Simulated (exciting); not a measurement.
# Mg3ZnO4: the O K edge from the Bethe–Salpeter equation

How far do the exchange and direct terms reshape the O K edge of Mg3ZnO4?

Program: exciting sodium. Level of theory: X-ray absorption, core-level Bethe-Salpeter equation, exchange and statically screened direct term, Tamm-Dancoff, all-electron LAPW+lo LDA. Results are calculated unless marked as measured.

## 1. The starting structure

It takes space group R-3m (No. 166, trigonal). The conventional cell has a = 3.026 Å, b = 3.026 Å, c = 29.568 Å, α = 90.00°, β = 90.00°, γ = 120.00°. Nearest to Zn lie 6 O at 2.16 Å. Nearest to Mg lie 6 O at 2.12 to 2.14 Å. Nearest to Mg lie 6 O at 2.14 Å. Nearest to O lie 6 Mg at 2.14 Å. Nearest to O lie 3 Mg at 2.12 Å and 3 Zn at 2.16 Å. Farther neighbours and most contacts between anions are not listed.

As a file:

```cif
data_structure
_symmetry_space_group_name_H-M 'P 1'
_symmetry_Int_Tables_number 1
_cell_length_a 10.0098
_cell_length_b 10.0098
_cell_length_c 10.0098
_cell_angle_alpha 17.385
_cell_angle_beta 17.385
_cell_angle_gamma 17.385
_cell_volume 78.14
loop_
_atom_site_label
_atom_site_type_symbol
_atom_site_fract_x
_atom_site_fract_y
_atom_site_fract_z
_atom_site_occupancy
Zn1 Zn 0.00000 0.00000 0.00000 1
Mg2 Mg 0.24978 0.24978 0.24978 1
Mg3 Mg 0.50000 0.50000 0.50000 1
Mg4 Mg 0.75022 0.75022 0.75022 1
O5 O 0.12507 0.12507 0.12507 1
O6 O 0.37652 0.37652 0.37652 1
O7 O 0.62348 0.62348 0.62348 1
O8 O 0.87493 0.87493 0.87493 1
```

Differences between curves are given as r.m.s. difference over r.m.s. height.

## 2. The self-consistent potential

The species files are the program's own, with muffin-tin radii set in the input.

Input file input.xml:

```
<input>
  <title>Mg3ZnO4</title>
  <structure speciespath="." autormt="false" epslat="1.0e-5">
    <crystal>
      <basevect>2.8587722764 1.6505129434 18.6254326339</basevect>
      <basevect>-2.8587722764 1.6505129434 18.6254326339</basevect>
      <basevect>0.0000000000 -3.3010258868 18.6254326339</basevect>
    </crystal>
    <species speciesfile="Zn.xml" rmt="2.300">
      <atom coord="0.0000000000 0.0000000000 0.0000000000"/>
    </species>
    <species speciesfile="Mg.xml" rmt="2.240">
      <atom coord="0.2497780000 0.2497780000 0.2497780000"/>
      <atom coord="0.5000000000 0.5000000000 0.5000000000"/>
      <atom coord="0.7502220000 0.7502220000 0.7502220000"/>
    </species>
    <species speciesfile="O.xml" rmt="1.638">
      <atom coord="0.1250710000 0.1250710000 0.1250710000"/>
      <atom coord="0.3765170000 0.3765170000 0.3765170000"/>
      <atom coord="0.6234830000 0.6234830000 0.6234830000"/>
      <atom coord="0.8749290000 0.8749290000 0.8749290000"/>
    </species>
  </structure>
  <groundstate do="fromscratch" xctype="LDA_PW" ngridk="3 3 3" rgkmax="6.5" gmaxvr="14" nempty="8" swidth="0.001" maxscl="100" epsengy="1e-5"/>
</input>
```

The run is started by

```bash
> OMP_NUM_THREADS=1 mpirun -n 4 exciting
```

Numbers of over 12 decimals in the logs are rounded to 6 here.

What it wrote:

```text
EXCITING SODIUM started
********************************************************************************
* Ground-state run starting from atomic densities                              *
********************************************************************************
+ Starting initialization                                                      +
[... lattice and species ...]
 Spin treatment                             :    spin-unpolarised
 Number of Bravais lattice symmetries       :      12
[...]
+ Self-consistent loop stopped                                                 +
 STATE.OUT is written
********************************************************************************
* Groundstate module stopped                                                   *
********************************************************************************
 Total time spent (seconds)                 :       151.23
- CAUTION! Warnings have been written in file WARNING.OUT !                    -
| EXCITING SODIUM stopped                                                      =
[key lines of the parts left out:]
Total energy                               :     -2691.68626495
Fermi energy                               :         0.19589996
```

It took 2.6 min on 4 MPI ranks of Intel Xeon at 2.70GHz, shared host.

The warnings file holds hints only, no warning.

The mesh shows a gap of 3.06 eV. Core levels (Dirac, from the valence top):

| atom | level | energy (eV) |
| --- | --- | --- |
| Zn | 2s1/2 | -1149.5 |
| Zn | 2p1/2 | -1012.8 |
| Zn | 2p3/2 | -989.0 |
| Zn | 3s1/2 | -122.4 |
| Mg | 1s1/2 | -1245.9 |
| O | 1s1/2 | -499.6 |

## 3. A richer basis for the empty states

Each species file gets more local orbitals, built from u and its energy derivative at 0.15 Ha and u at 0.9 Ha.

input.xml is that of step 2.

Input file SPECIES.xml, added lines:

```
<lo l="L">  <!-- L = 0, 1, 2 -->
  <wf matchingOrder="0" trialEnergy="0.1500" searchE="false"/>
  <wf matchingOrder="1" trialEnergy="0.1500" searchE="false"/>
  <wf matchingOrder="0" trialEnergy="0.9000" searchE="false"/>
</lo>
```

The run is started by

```bash
> OMP_NUM_THREADS=1 mpirun -n 4 exciting
```

What it wrote:

```text
EXCITING SODIUM started
********************************************************************************
* Ground-state run starting from atomic densities                              *
********************************************************************************
+ Starting initialization                                                      +
[... lattice and species ...]
 Spin treatment                             :    spin-unpolarised
 Number of Bravais lattice symmetries       :      12
[...]
+ Self-consistent loop stopped                                                 +
 STATE.OUT is written
********************************************************************************
* Groundstate module stopped                                                   *
********************************************************************************
 Total time spent (seconds)                 :       126.72
- CAUTION! Warnings have been written in file WARNING.OUT !                    -
| EXCITING SODIUM stopped                                                      =
[key lines of the parts left out:]
Total energy                               :     -2691.68941910
Fermi energy                               :         0.19656815
```

Wall time 2.1 min (4 MPI ranks).

Against the first ground state the total energy moves by -11 meV an atom and the gap by -0.01 eV.

## 4. Screening, kernels and BSE for O atom 6

The absorber has 3 Mg at 2.12 Å and 3 Zn at 2.16 Å (octahedral, site symmetry 3m).

input.xml: that of step 3 with these lines changed.

```diff
@@ -23,3 +23,20 @@
   </structure>
-  <groundstate do="fromscratch" xctype="LDA_PW" ngridk="3 3 3" rgkmax="6.5" gmaxvr="14" nempty="8" swidth="0.001" maxscl="100" epsengy="1e-5"/>
+  <groundstate do="skip" xctype="LDA_PW" ngridk="3 3 3" rgkmax="6.5" gmaxvr="14" nempty="8" swidth="0.001" maxscl="100" epsengy="1e-5"/>
+  <xs xstype="BSE" ngridk="3 3 3" ngridq="3 3 3" vkloff="0.097 0.273 0.493" rgkmax="6.5" nempty="32" gqmax="3" lmaxapwwf="5" lmaxemat="2" broad="0.01654" tevout="true">
+    <energywindow intv="18.044 19.661" points="439"/>
+    <screening screentype="full" nempty="55"/>
+    <BSE xas="true" xasspecies="3" xasatom="2" xasedge="K" bsetype="singlet" nstlxas="1 28"/>
+    <qpointset>
+      <qpoint>0 0 0</qpoint>
+    </qpointset>
+    <plan>
+      <doonly task="xsgeneigvec"/>
+      <doonly task="writepmatxs"/>
+      <doonly task="scrgeneigvec"/>
+      <doonly task="scrwritepmat"/>
+      <doonly task="screen"/>
+      <doonly task="scrcoulint"/>
+      <doonly task="exccoulint"/>
+    </plan>
+  </xs>
 </input>
```

Input file input.xml for the last start (plan only):

```
  <plan>
    <doonly task="bse"/>
  </plan>
```

The run is started by

```bash
> OMP_NUM_THREADS=1 mpirun -n 4 exciting
> OMP_NUM_THREADS=4 exciting
```

What it wrote:

```text
| EXCITING SODIUM started for task xsgeneigvec ( 301)                          =
One-shot GS runs for BSE calculations
One-shot GS runs for k+qmt/2 grids
Info(xsgeneigvec): Generating eigenvectors for Q-point      1
Info(xsgeneigvec): Generation of eigenvectors finished
| EXCITING SODIUM started for task writepmatxs ( 320)                          =
Info(writepmatxs): Momentum matrix elements finished
| EXCITING SODIUM started for task scrgeneigvec ( 401)                         =
One-shot GS runs for BSE calculations
One-shot GS runs for k+qmt/2 grids
[...]
Info(setup_bse_block): Setting up RR part of hamiltonian
Info(setup_bse_block): Singlet spin state
Info(bse): Diagonalizing RR Hamiltonian (TDA)
Info(bse): Invoking Lapack routine ZHEEVR
      1512 eigen solutions found in the interval:
         i1=       1 i2=    1512
Info(bse): Writing excition energies and oscillator strengths to text file.
Info(makespectrum_dist): Making spectrum using formula for coupling with time reversed AR basis.
Info(makespectrum_dist): Using formalism for vanishing momentum transfer.
Info(writederived): Writing quantities derived from the macroscopic dielectric function.
Info(bselauncher): Spectrum finished for iqmt=  1
Info(bselauncher): All done for BSE type singlet
```

The job ended after 33 min (4 MPI ranks).

Wall time by task: xsgeneigvec 23 s, writepmatxs 14 s, scrgeneigvec 21 s, scrwritepmat 13 s, screen 14 min, scrcoulint 12 min, exccoulint 5.3 min, bse 6.7 s.

The O K spectrum of O atom 6 (energy from the Kohn–Sham onset, core level to the lowest empty state found on the meshes used, 502.99 eV; the ground-state mesh sets it, and the shifted mesh has its lowest transition 0.75 eV above it; Im ε scaled to the maximum of the singlet run; cut below the end of the band set):

| E (eV) | isotropic | ε ⊥ c | ε ∥ c |
| --- | --- | --- | --- |
| -5.0 | 0.02 | 0.02 | 0.02 |
| -4.5 | 0.02 | 0.02 | 0.02 |
| -4.0 | 0.03 | 0.02 | 0.03 |
| -3.5 | 0.03 | 0.03 | 0.04 |
| -3.0 | 0.04 | 0.04 | 0.05 |
| -2.5 | 0.06 | 0.05 | 0.08 |
| -2.0 | 0.11 | 0.08 | 0.15 |
| -1.5 | 0.22 | 0.15 | 0.36 |
| -1.0 | 0.28 | 0.23 | 0.38 |
| -0.5 | 0.44 | 0.47 | 0.36 |
| 0.0 | 0.68 | 0.82 | 0.40 |
| 0.5 | 0.70 | 0.82 | 0.47 |
| 1.0 | 0.71 | 0.74 | 0.64 |
| 1.5 | 0.52 | 0.48 | 0.60 |
| 2.0 | 0.54 | 0.47 | 0.68 |
| 2.5 | 0.51 | 0.44 | 0.66 |
| 3.0 | 0.57 | 0.55 | 0.63 |
| 3.5 | 0.71 | 0.72 | 0.70 |
| 4.0 | 0.73 | 0.74 | 0.72 |
| 4.5 | 0.79 | 0.83 | 0.72 |
| 5.0 | 0.79 | 0.80 | 0.78 |
| 5.5 | 0.64 | 0.57 | 0.78 |
| 6.0 | 0.47 | 0.44 | 0.53 |
| 6.5 | 0.31 | 0.32 | 0.30 |
| 7.0 | 0.22 | 0.23 | 0.19 |
| 7.5 | 0.19 | 0.21 | 0.14 |
| 8.0 | 0.15 | 0.16 | 0.12 |
| 8.5 | 0.13 | 0.14 | 0.11 |
| 9.0 | 0.14 | 0.15 | 0.12 |
| 9.5 | 0.15 | 0.16 | 0.13 |
| 10.0 | 0.16 | 0.17 | 0.14 |
| 10.5 | 0.19 | 0.19 | 0.20 |
| 11.0 | 0.24 | 0.22 | 0.30 |
| 11.5 | 0.25 | 0.22 | 0.31 |
| 12.0 | 0.18 | 0.17 | 0.22 |
| 12.5 | 0.13 | 0.13 | 0.14 |
| 13.0 | 0.11 | 0.11 | 0.11 |
| 13.5 | 0.10 | 0.11 | 0.10 |
| 14.0 | 0.10 | 0.10 | 0.10 |
| 14.5 | 0.09 | 0.09 | 0.08 |
| 15.0 | 0.08 | 0.09 | 0.07 |
| 15.5 | 0.08 | 0.09 | 0.07 |
| 16.0 | 0.10 | 0.10 | 0.09 |

Maxima (height): 0.1 eV (0.69), 0.7 eV (0.75), 2.1 eV (0.54), 3.7 eV (0.75), 4.7 eV (0.82) and 11.3 eV (0.26).

The Hamiltonian has 1512 rows. The lowest groups of eigenvalues and the brightest ones, on the scale above (the program counts from the shifted mesh's onset, 0.75 eV higher). Core spinors bring spin-forbidden partners, so dark means forbidden by spin or by symmetry, and the shifted mesh splits states that symmetry would keep together:

| energy (eV) | states within 10 meV | relative strength |
| --- | --- | --- |
| -1.303 | 1 | dark |
| -1.285 | 1 | 0.54 |
| -0.262 | 1 | dark |
| -0.234 | 1 | 0.96 |
| 0.102 | 1 | dark |
| 0.129 | 1 | 1.00 |
| 0.716 | 1 | 0.84 |
| 1.211 | 1 | 0.42 |
| 3.626 | 1 | 0.55 |
| 4.835 | 1 | 0.46 |

## 5. Screening, kernels and BSE for O atom 5

The absorber has 6 Mg at 2.14 Å (octahedral, site symmetry 3m). The screening of the first site is kept.

input.xml: that of step 4 with these lines changed.

```diff
@@ -25,5 +25,5 @@
   <xs xstype="BSE" ngridk="3 3 3" ngridq="3 3 3" vkloff="0.097 0.273 0.493" rgkmax="6.5" nempty="32" gqmax="3" lmaxapwwf="5" lmaxemat="2" broad="0.01654" tevout="true">
-    <energywindow intv="18.044 19.661" points="439"/>
+    <energywindow intv="18.028 19.645" points="439"/>
     <screening screentype="full" nempty="55"/>
-    <BSE xas="true" xasspecies="3" xasatom="2" xasedge="K" bsetype="singlet" nstlxas="1 28"/>
+    <BSE xas="true" xasspecies="3" xasatom="1" xasedge="K" bsetype="singlet" nstlxas="1 28"/>
     <qpointset>
@@ -32,7 +32,3 @@
     <plan>
-      <doonly task="xsgeneigvec"/>
       <doonly task="writepmatxs"/>
-      <doonly task="scrgeneigvec"/>
-      <doonly task="scrwritepmat"/>
-      <doonly task="screen"/>
       <doonly task="scrcoulint"/>
```

Input file input.xml for the last start (plan only):

```
  <plan>
    <doonly task="bse"/>
  </plan>
```

What it wrote:

```text
| EXCITING SODIUM started for task writepmatxs ( 320)                          =
Info(writepmatxs): Momentum matrix elements finished
| EXCITING SODIUM started for task scrcoulint ( 440)                           =
Info(scrcoulintlauncher): Setting up screened Coulomb interaction matrix W.
Info(scrcoulintlauncher): Using momentum transfer vectors from list :   1 to  1
Info(scrcoulintlauncher): Calculating screened Coulomb interaction matrix W
Info(scrcoulintlauncher): Momentum transfer list index: iqmt=  1
[...]
Info(setup_bse_block): Setting up RR part of hamiltonian
Info(setup_bse_block): Singlet spin state
Info(bse): Diagonalizing RR Hamiltonian (TDA)
Info(bse): Invoking Lapack routine ZHEEVR
      1512 eigen solutions found in the interval:
         i1=       1 i2=    1512
Info(bse): Writing excition energies and oscillator strengths to text file.
Info(makespectrum_dist): Making spectrum using formula for coupling with time reversed AR basis.
Info(makespectrum_dist): Using formalism for vanishing momentum transfer.
Info(writederived): Writing quantities derived from the macroscopic dielectric function.
Info(bselauncher): Spectrum finished for iqmt=  1
Info(bselauncher): All done for BSE type singlet
```

It took 16 min on 4 MPI ranks.

The O K spectrum of O atom 5 (energy from the Kohn–Sham onset, core level to the lowest empty state found on the meshes used, 502.58 eV; the ground-state mesh sets it, and the shifted mesh has its lowest transition 0.75 eV above it; Im ε scaled to the maximum of the singlet run; cut below the end of the band set):

| E (eV) | isotropic | ε ⊥ c | ε ∥ c |
| --- | --- | --- | --- |
| -3.0 | 0.02 | 0.02 | 0.02 |
| -2.5 | 0.03 | 0.03 | 0.03 |
| -2.0 | 0.04 | 0.04 | 0.03 |
| -1.5 | 0.05 | 0.05 | 0.05 |
| -1.0 | 0.07 | 0.07 | 0.07 |
| -0.5 | 0.12 | 0.11 | 0.13 |
| 0.0 | 0.17 | 0.15 | 0.21 |
| 0.5 | 0.26 | 0.26 | 0.26 |
| 1.0 | 0.41 | 0.44 | 0.34 |
| 1.5 | 0.60 | 0.69 | 0.44 |
| 2.0 | 0.92 | 1.03 | 0.70 |
| 2.5 | 0.92 | 0.95 | 0.86 |
| 3.0 | 1.00 | 0.94 | 1.12 |
| 3.5 | 0.89 | 0.86 | 0.94 |
| 4.0 | 0.86 | 0.86 | 0.87 |
| 4.5 | 0.78 | 0.75 | 0.83 |
| 5.0 | 0.83 | 0.79 | 0.91 |
| 5.5 | 0.76 | 0.73 | 0.82 |
| 6.0 | 0.48 | 0.47 | 0.51 |
| 6.5 | 0.31 | 0.29 | 0.34 |
| 7.0 | 0.21 | 0.20 | 0.24 |
| 7.5 | 0.17 | 0.15 | 0.20 |
| 8.0 | 0.13 | 0.12 | 0.14 |
| 8.5 | 0.10 | 0.10 | 0.11 |
| 9.0 | 0.10 | 0.09 | 0.11 |
| 9.5 | 0.11 | 0.10 | 0.12 |
| 10.0 | 0.15 | 0.14 | 0.16 |
| 10.5 | 0.19 | 0.20 | 0.19 |
| 11.0 | 0.26 | 0.28 | 0.22 |
| 11.5 | 0.25 | 0.27 | 0.22 |
| 12.0 | 0.21 | 0.22 | 0.20 |
| 12.5 | 0.19 | 0.21 | 0.16 |
| 13.0 | 0.17 | 0.19 | 0.13 |
| 13.5 | 0.13 | 0.14 | 0.12 |
| 14.0 | 0.11 | 0.11 | 0.11 |
| 14.5 | 0.11 | 0.11 | 0.11 |
| 15.0 | 0.09 | 0.09 | 0.10 |
| 15.5 | 0.10 | 0.10 | 0.09 |
| 16.0 | 0.11 | 0.12 | 0.10 |

Maxima (height): 2.2 eV (0.97), 3.0 eV (1.00), 5.1 eV (0.84) and 11.2 eV (0.27).

The Hamiltonian has 1512 rows. The lowest groups of eigenvalues and the brightest ones, on the scale above (the program counts from the shifted mesh's onset, 0.75 eV higher). Core spinors bring spin-forbidden partners, so dark means forbidden by spin or by symmetry, and the shifted mesh splits states that symmetry would keep together:

| energy (eV) | states within 10 meV | relative strength |
| --- | --- | --- |
| -0.569 | 2 | 0.16 |
| 0.172 | 2 | 0.20 |
| 0.599 | 2 | 0.099 |
| 0.836 | 2 | 0.33 |
| 0.908 | 2 | 0.39 |
| 1.126 | 2 | 0.031 |
| 1.786 | 1 | 0.62 |
| 2.144 | 1 | 1.00 |
| 2.292 | 1 | 0.86 |
| 2.914 | 2 | 0.50 |
| 2.954 | 1 | 0.53 |
| 3.014 | 2 | 0.53 |
| 3.150 | 1 | 0.84 |

## 6. Independent particles

input.xml: that of step 5 with these lines changed.

```diff
@@ -27,3 +27,3 @@
     <screening screentype="full" nempty="55"/>
-    <BSE xas="true" xasspecies="3" xasatom="1" xasedge="K" bsetype="singlet" nstlxas="1 28"/>
+    <BSE xas="true" xasspecies="3" xasatom="1" xasedge="K" bsetype="IP" nstlxas="1 28"/>
     <qpointset>
@@ -32,5 +32,3 @@
     <plan>
-      <doonly task="writepmatxs"/>
-      <doonly task="scrcoulint"/>
-      <doonly task="exccoulint"/>
+      <doonly task="bse"/>
     </plan>
```

The run is started by

```bash
> OMP_NUM_THREADS=4 exciting
```

What it wrote:

```text
| EXCITING SODIUM started for task bse ( 445)                                  =
Info(bselauncher): Init time:    2.008300
Info(bselauncher): Setting up and diagonalizing BSE Hamiltonian.
Info(bselauncher): Using momentum transfer vectors from list :   1 to  1
Info(bselauncher): Distributing qmt-points over   1 processes.
Info(bselauncher): BSE type: IP
Info(bselauncher): Momentum transfer list index: iqmt=  1
Info(bselauncher): Momentum transfer: vqmtl=   0.000   0.000   0.000
Info(bse): Inspecting occupations...
Info(setranges_modxs): Number of non-reduced k-points:       27
[...]
highest unoccupied state:  64
  Opening gap with a scissor of:      0.000/H      0.000/eV
Info(select_transitions): Number of participating transitions:    1512
Info(bse): Selecting transitions...
Info(bse):bsegap (eV):   503.333387
Info(bse): IP requested, nothing much to do
Info(bse): Writing excition energies and oscillator strengths to text file.
Info(makespectrum_dist): Making spectrum using formula for coupling with time reversed AR basis.
Info(makespectrum_dist): Using formalism for vanishing momentum transfer.
Info(writederived): Writing quantities derived from the macroscopic dielectric function.
Info(bselauncher): Spectrum finished for iqmt=  1
Info(bselauncher): All done for BSE type IP
```

Wall time 4.5 s (4 threads).

Maxima (height): 8.2 eV (1.36), 13.2 eV (0.39) and 14.4 eV (0.37). Against the singlet run the r.m.s. difference is 106 %. Moving the earlier curve by +4.6 eV leaves 45 %. The highest maximum lies at 8.2 eV (1.36), against 3.0 eV (1.00).

## 7. Exchange alone

input.xml: that of step 6 with these lines changed.

```diff
@@ -27,3 +27,3 @@
     <screening screentype="full" nempty="55"/>
-    <BSE xas="true" xasspecies="3" xasatom="1" xasedge="K" bsetype="IP" nstlxas="1 28"/>
+    <BSE xas="true" xasspecies="3" xasatom="1" xasedge="K" bsetype="RPA" nstlxas="1 28"/>
     <qpointset>
```

The run is started by

```bash
> OMP_NUM_THREADS=4 exciting
```

What it wrote:

```text
| EXCITING SODIUM started for task bse ( 445)                                  =
Info(bselauncher): Init time:    1.784783
Info(bselauncher): Setting up and diagonalizing BSE Hamiltonian.
Info(bselauncher): Using momentum transfer vectors from list :   1 to  1
Info(bselauncher): Distributing qmt-points over   1 processes.
Info(bselauncher): BSE type: RPA
Info(bselauncher): Momentum transfer list index: iqmt=  1
Info(bselauncher): Momentum transfer: vqmtl=   0.000   0.000   0.000
Info(bse): Inspecting occupations...
Info(setranges_modxs): Number of non-reduced k-points:       27
[...]
Info(setup_bse_block): Setting up RR part of hamiltonian
Info(setup_bse_block): Using RPA approximation
Info(bse): Diagonalizing RR Hamiltonian (TDA)
Info(bse): Invoking Lapack routine ZHEEVR
      1512 eigen solutions found in the interval:
         i1=       1 i2=    1512
Info(bse): Writing excition energies and oscillator strengths to text file.
Info(makespectrum_dist): Making spectrum using formula for coupling with time reversed AR basis.
Info(makespectrum_dist): Using formalism for vanishing momentum transfer.
Info(writederived): Writing quantities derived from the macroscopic dielectric function.
Info(bselauncher): Spectrum finished for iqmt=  1
Info(bselauncher): All done for BSE type RPA
```

The job ended after 9 s (4 threads).

Maxima (height): 8.3 eV (1.36), 13.3 eV (0.39) and 14.4 eV (0.38). The spectrum differs from the independent-particle run by 6 % r.m.s.

(Part 1 of 2 ends here.)

[Banner, clock and machine lines of the logs are left out without a mark of their own.]

[Logs are printed without paths, hosts, clocks, repeated set-up lines and the standing remarks that a program may print on its own settings, such as how far it seeks lower states.]

[Hosts, paths, dates, database ids (printed as entryN), source tags and the programs' standing remarks are cut or masked in the printed files.]
